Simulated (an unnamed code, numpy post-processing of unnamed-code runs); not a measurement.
# Pisarenko slope and density-of-states mass of p-type Th₂TeN₂ at 300 K, with |S| predicted at two heavier dopings

## What is wanted

A group judging p-type Th₂TeN₂ as a thermoelectric leg needs its Seebeck coefficient as a function of doping, preferably as a formula with one material parameter. Boltzmann-transport values at four hole densities, from $10^{18}$ to $3\times10^{19}$ cm⁻³, are used to find the slope of $|S|$ against $\ln n$ and the density-of-states mass. The result is then carried to $1\times10^{20}$ and $3\times10^{20}$ cm⁻³, two dopings kept out of the fit, to see how far a simple band model can replace the full calculation.

The compound is tetragonal, space group I4/mmm. The transport values rest on PBEsol bands without spin-orbit coupling, with the atomic positions relaxed by the same functional in a fixed cell; starting structures of one or more of the runs came from the Crystallography Open Database. The bands are held rigid under doping, all dopants are taken as ionised, and phonon drag is left out. $S$ is the mean of the diagonal of the tensor, and only its size is followed; for holes it is positive.

## The model

Let $t$ be the hole energy measured into the valence band from its edge, in units of $k_BT$, and $\eta$ the Fermi level on the same scale. Each energy contributes to the conductivity in proportion to relaxation time, squared velocity and density of states. For a parabolic band and a constant relaxation time this product goes as $t^{3/2}$. The Seebeck coefficient is the mean of $t-\eta$ over the current, times $k_B/e$. Integration by parts gives

$$|S|=\frac{k_B}{e}\left[\frac{5}{3}\frac{F_{3/2}(\eta)}{F_{1/2}(\eta)}-\eta\right],\qquad F_j(\eta)=\int_0^\infty\frac{t^j\,dt}{e^{t-\eta}+1}.$$

The hole density fixes $\eta$ through

$$x=\frac{n}{N}=\frac{2}{\sqrt\pi}F_{1/2}(\eta),\qquad N=2\left(\frac{2\pi m_dk_BT}{h^2}\right)^{3/2}.$$

Far from degeneracy $\eta=\ln x$ and the first term in the bracket is 5/2, so that

$$|S|=\frac{k_B}{e}\left(\frac52-\ln\frac nN\right).$$

This is a straight line in $\ln n$ with slope $-k_B/e$, whatever the mass. At the next order in $x$, $\eta=\ln x+x/\sqrt8$ and the first term becomes $\frac52(1+x/2^{5/2})$. Hence

$$|S|=\frac{k_B}{e}\left(\frac52-\ln x+cx\right),\qquad c=\frac{5}{2^{7/2}}-\frac1{\sqrt8}=0.0884.$$

| quantity | symbol | value | unit | origin |
| --- | --- | --- | --- | --- |
| temperature | $T$ | 300 | K | setting of the series |
| first withheld doping | $n_1^*$ | 1.0×10²⁰ | cm⁻³ | setting of the series |
| second withheld doping | $n_2^*$ | 3.0×10²⁰ | cm⁻³ | setting of the series |
| ∣S∣ at the lightest fitted doping, 1×10¹⁸ cm⁻³ | $∣S_0∣$ | 557.8 | µV/K | computed [1] |

[1] Computed: unnamed-code runs, post-processed, DFT PBEsol, scalar-relativistic, plane waves, PAW.

Constants: $k_B$ = 8.6173×10⁻⁵ eV/K; $m_0$ = 9.1094×10⁻³¹ kg; $h$ = 6.6261×10⁻³⁴ J s; $k_B$ = 1.3806×10⁻²³ J/K.

## Slope of the fitted line

With $X=\ln(n/10^{18}\ \text{cm}^{-3})$, the least-squares sums are as follows.

Fitted rows, X = ln(n/10¹⁸ cm⁻³); u = X less its mean, w = |S| less its mean; the sums of the last two columns are S_xx and S_xy (computed: unnamed-code runs, post-processed, DFT PBEsol, scalar-relativistic, plane waves, PAW):

| n (cm⁻³) | X | ∣S∣ (µV/K) | u | w | u² | u·w |
| --- | --- | --- | --- | --- | --- | --- |
| 1×10¹⁸ | 0.000 | 557.8 | −1.7007 | 145.57 | 2.8924 | −247.57 |
| 3×10¹⁸ | 1.099 | 463.3 | −0.6017 | 51.07 | 0.3620 | −30.73 |
| 1×10¹⁹ | 2.303 | 360.2 | 0.6023 | −52.03 | 0.3628 | −31.34 |
| 3×10¹⁹ | 3.401 | 267.6 | 1.7003 | −144.63 | 2.8910 | −245.91 |
| sum | 6.803 | 1648.9 |  |  | 6.5082 | −555.55 |
| mean | 1.7007 | 412.23 |  |  |  |  |

$$b=\frac{S_{xy}}{S_{xx}}=\frac{-555.55}{6.5082}=-85.36\ \text{µV/K}$$

$$a=\bar Y-b\bar X=412.23+85.36\times1.7007=557.40\ \text{µV/K}$$

Residuals of the line, |S| less (intercept + slope × X) (arithmetic):

| X | ∣S∣ | line | residual |
| --- | --- | --- | --- |
| 0.000 | 557.8 | 557.40 | 0.40 |
| 1.099 | 463.3 | 463.59 | −0.29 |
| 2.303 | 360.2 | 360.82 | −0.62 |
| 3.401 | 267.6 | 267.09 | 0.51 |

The root of the summed squared residuals over $4-2$ degrees of freedom is about 0.7 µV/K. The residuals are positive at both ends and negative between, which is the mark of a slight upward curvature.

The universal value is

$$\frac{k_B}{e}=8.6173\times10^{-5}\times10^6=86.17\ \text{µV/K}.$$

## Density-of-states mass

The mass is taken from the lightest fitted row itself, where the non-degenerate law holds best, rather than from the intercept:

$$N=10^{18}\exp\left(\frac{557.8}{86.17}-2.5\right)=5.32\times10^{19}\ \text{cm}^{-3}.$$

Solving the definition of $N$ for the mass, with a factor $10^6$ from cm⁻³ to m⁻³, gives

$$\frac{m_d}{m_0}=\frac{(5.32\times10^{19}\times10^6/2)^{2/3}\,(6.6261\times10^{-34})^2}{2\pi\times1.3806\times10^{-23}\times300\times9.1094\times10^{-31}}=1.65.$$

This mass counts the states of all valleys and bands together; it isn't the inertial mass that enters a mobility.

Mass that the same recipe gives from each fitted row (a rise at the heaviest rows holds the degeneracy that the recipe omits) (arithmetic):

| n (cm⁻³) | m_d (m₀) |
| --- | --- |
| 1×10¹⁸ | 1.65 |
| 3×10¹⁸ | 1.65 |
| 1×10¹⁹ | 1.66 |
| 3×10¹⁹ | 1.69 |

At the heaviest row $x$ is about 0.56 and the omitted term $cx$ about 0.05. Since $m_d\propto N^{2/3}$, the omission should raise the apparent mass by some 3 %, which accounts for the rise in the table.

## The two heavier dopings

At $1\times10^{20}$ cm⁻³ the fitted line gives

$$|S_1|_{\rm line}=557.40-85.36\,\ln 100=164.3\ \text{µV/K}.$$

With $x=1.880$ and $\ln x=0.6311$, the corrected law gives

$$|S_1|_{\rm corr}=86.17\,(2.5-0.6311+0.1662)=175.4\ \text{µV/K}.$$

At $3\times10^{20}$ cm⁻³ the line gives

$$|S_2|_{\rm line}=557.40-85.36\,\ln 300=70.5\ \text{µV/K}.$$

Here $x_2=3.0\times10^{20}/(5.32\times10^{19})=5.64$, and

$$|S_2|_{\rm corr}=86.17\,(2.5-1.730+0.0884\times5.64)=109\ \text{µV/K}.$$

An expansion in $x$ has no good claim at 5.64, so the full integrals are needed as a check. Solving $(2/\sqrt\pi)F_{1/2}(\eta)=5.64$ by root search, with the integral done by quadrature, gives $\eta_2=3.59$.

Fermi integrals at that η (arithmetic):

| j | F_j(η) |
| --- | --- |
| 1/2 | 5.000 |
| 3/2 | 14.32 |

$$|S_2|_{\rm par}=86.17\left(\frac53\times\frac{14.32}{5.000}-3.59\right)=102\ \text{µV/K}$$

## How far the numbers can be trusted

| quantity | this estimate | held against | unit | estimate less reference |
| --- | --- | --- | --- | --- |
| ∣S∣ at 1×10²⁰ cm⁻³, fitted line | 164.3 | 171.2 (a) | µV/K | −6.9 (−4.0 %) |
| the same, with the degeneracy term | 175.4 | 171.2 (a) | µV/K | +4.2 (+2.5 %) |
| ∣S∣ at 3×10²⁰ cm⁻³, fitted line | 70.5 | 96.0 (a) | µV/K | −25.5 (−27 %) |
| the same, with the degeneracy term | 109 | 96.0 (a) | µV/K | +13.0 (+13.5 %) |
| the same, parabolic band with the full integrals | 102 | 96.0 (a) | µV/K | +6.0 (+6.2 %) |
| size of the slope: k_B/e against the fitted one | 86.17 | 85.36 (b) | µV/K | +0.81 (+0.9 %) |
| density-of-states mass, against the value from the integrated density of states at 300 K | 1.65 | 1.64 (c) | m₀ | +0.010 (+0.6 %) |

(a) Full calculation of the withheld doping, by unnamed-code runs, post-processed, DFT PBEsol, scalar-relativistic, plane waves, PAW.

(b) The fit above.

(c) Full calculation, as in [1].

The references for $|S|$ and for the mass come from the same computed bands as the fitted rows. The comparison therefore tests the parabolic model, not the bands or the constant relaxation time.

The mass agrees with the one from state counting, so near the band edge the constant 5/2 suits these bands. The fitted slope is about 1 % shallower than $k_B/e$, as the curvature from $cx$ requires.

Further members of the series, neither fitted nor withheld (lighter or heavier dopings) (computed: unnamed-code runs, post-processed, DFT PBEsol, scalar-relativistic, plane waves, PAW):

| n (cm⁻³) | ∣S∣ (µV/K) |
| --- | --- |
| 1×10¹⁷ | 756.1 |
| 1×10²¹ | 42.1 |

Between $10^{17}$ and $10^{18}$ cm⁻³ the computed $|S|$ falls with a slope of $(756.1-557.8)/\ln10$, about 86 µV/K. The universal line is thus reached at light doping, with no visible loss from minority carriers. At the other end the fitted line has already passed through zero by $10^{21}$ cm⁻³, where the full calculation still gives 42.1 µV/K.

At $1\times10^{20}$ cm⁻³ the line is 6.9 µV/K low and the corrected law 4.2 µV/K high; either serves for a first design. At $3\times10^{20}$ cm⁻³ the line fails, being 27 % low. The corrected law is 13.0 µV/K high there, of which about 7 comes from cutting off the series, as the full integrals show. The first neglected term goes as $x^2$, so at the lighter of the two dopings, with $x$ three times smaller, it should be only about 1 µV/K.

What remains, roughly 3 and 6 µV/K, has the same sign at both dopings and points to a departure from the parabolic band. At the heavier one the Fermi level of the model lies about 0.09 eV inside the valence band. The lower computed $|S|$ means that the current is carried, on average, closer to the Fermi level than the model says. The departure may lie in the count of states, in the velocities or in both; the comparison of $|S|$ alone doesn't tell them apart. The Fermi level of the full calculation, which isn't used here, could be set against the model's 3.59 to show whether the count of states has a part in it.

For a real sample two larger doubts stand outside this comparison. Scattering by acoustic phonons would replace 5/2 by 2 and lower the non-degenerate line by about 43 µV/K; ionised impurities would replace it by 4 and raise the line by about 130 µV/K. Spin-orbit coupling, with elements as heavy as Te and Th, may also split the valence edge. If it separated two equal bands by much more than $k_BT$, $N$ would halve, $m_d$ would fall by a factor of about 1.6, and $|S|$ at light doping by about 60 µV/K. A calculation with spin-orbit coupling would settle the second doubt, and Seebeck and Hall measurements on the same samples, read with that computed mass, would test the first.

Measured cost of this study's runs, whether or not they are used above (unnamed code, PBEsol, Th2TeN2, 5 atoms, k-mesh 10×10×10, cutoff 420 eV), all on 4 threads of Arm Neoverse V2, shared host:

| run | dense mesh | wall time |
| --- | --- | --- |
| relaxation of atoms | – | 27 s |
| SCF, dense-mesh levels and bands, from a saved state | 12×12×12 | 10 s |
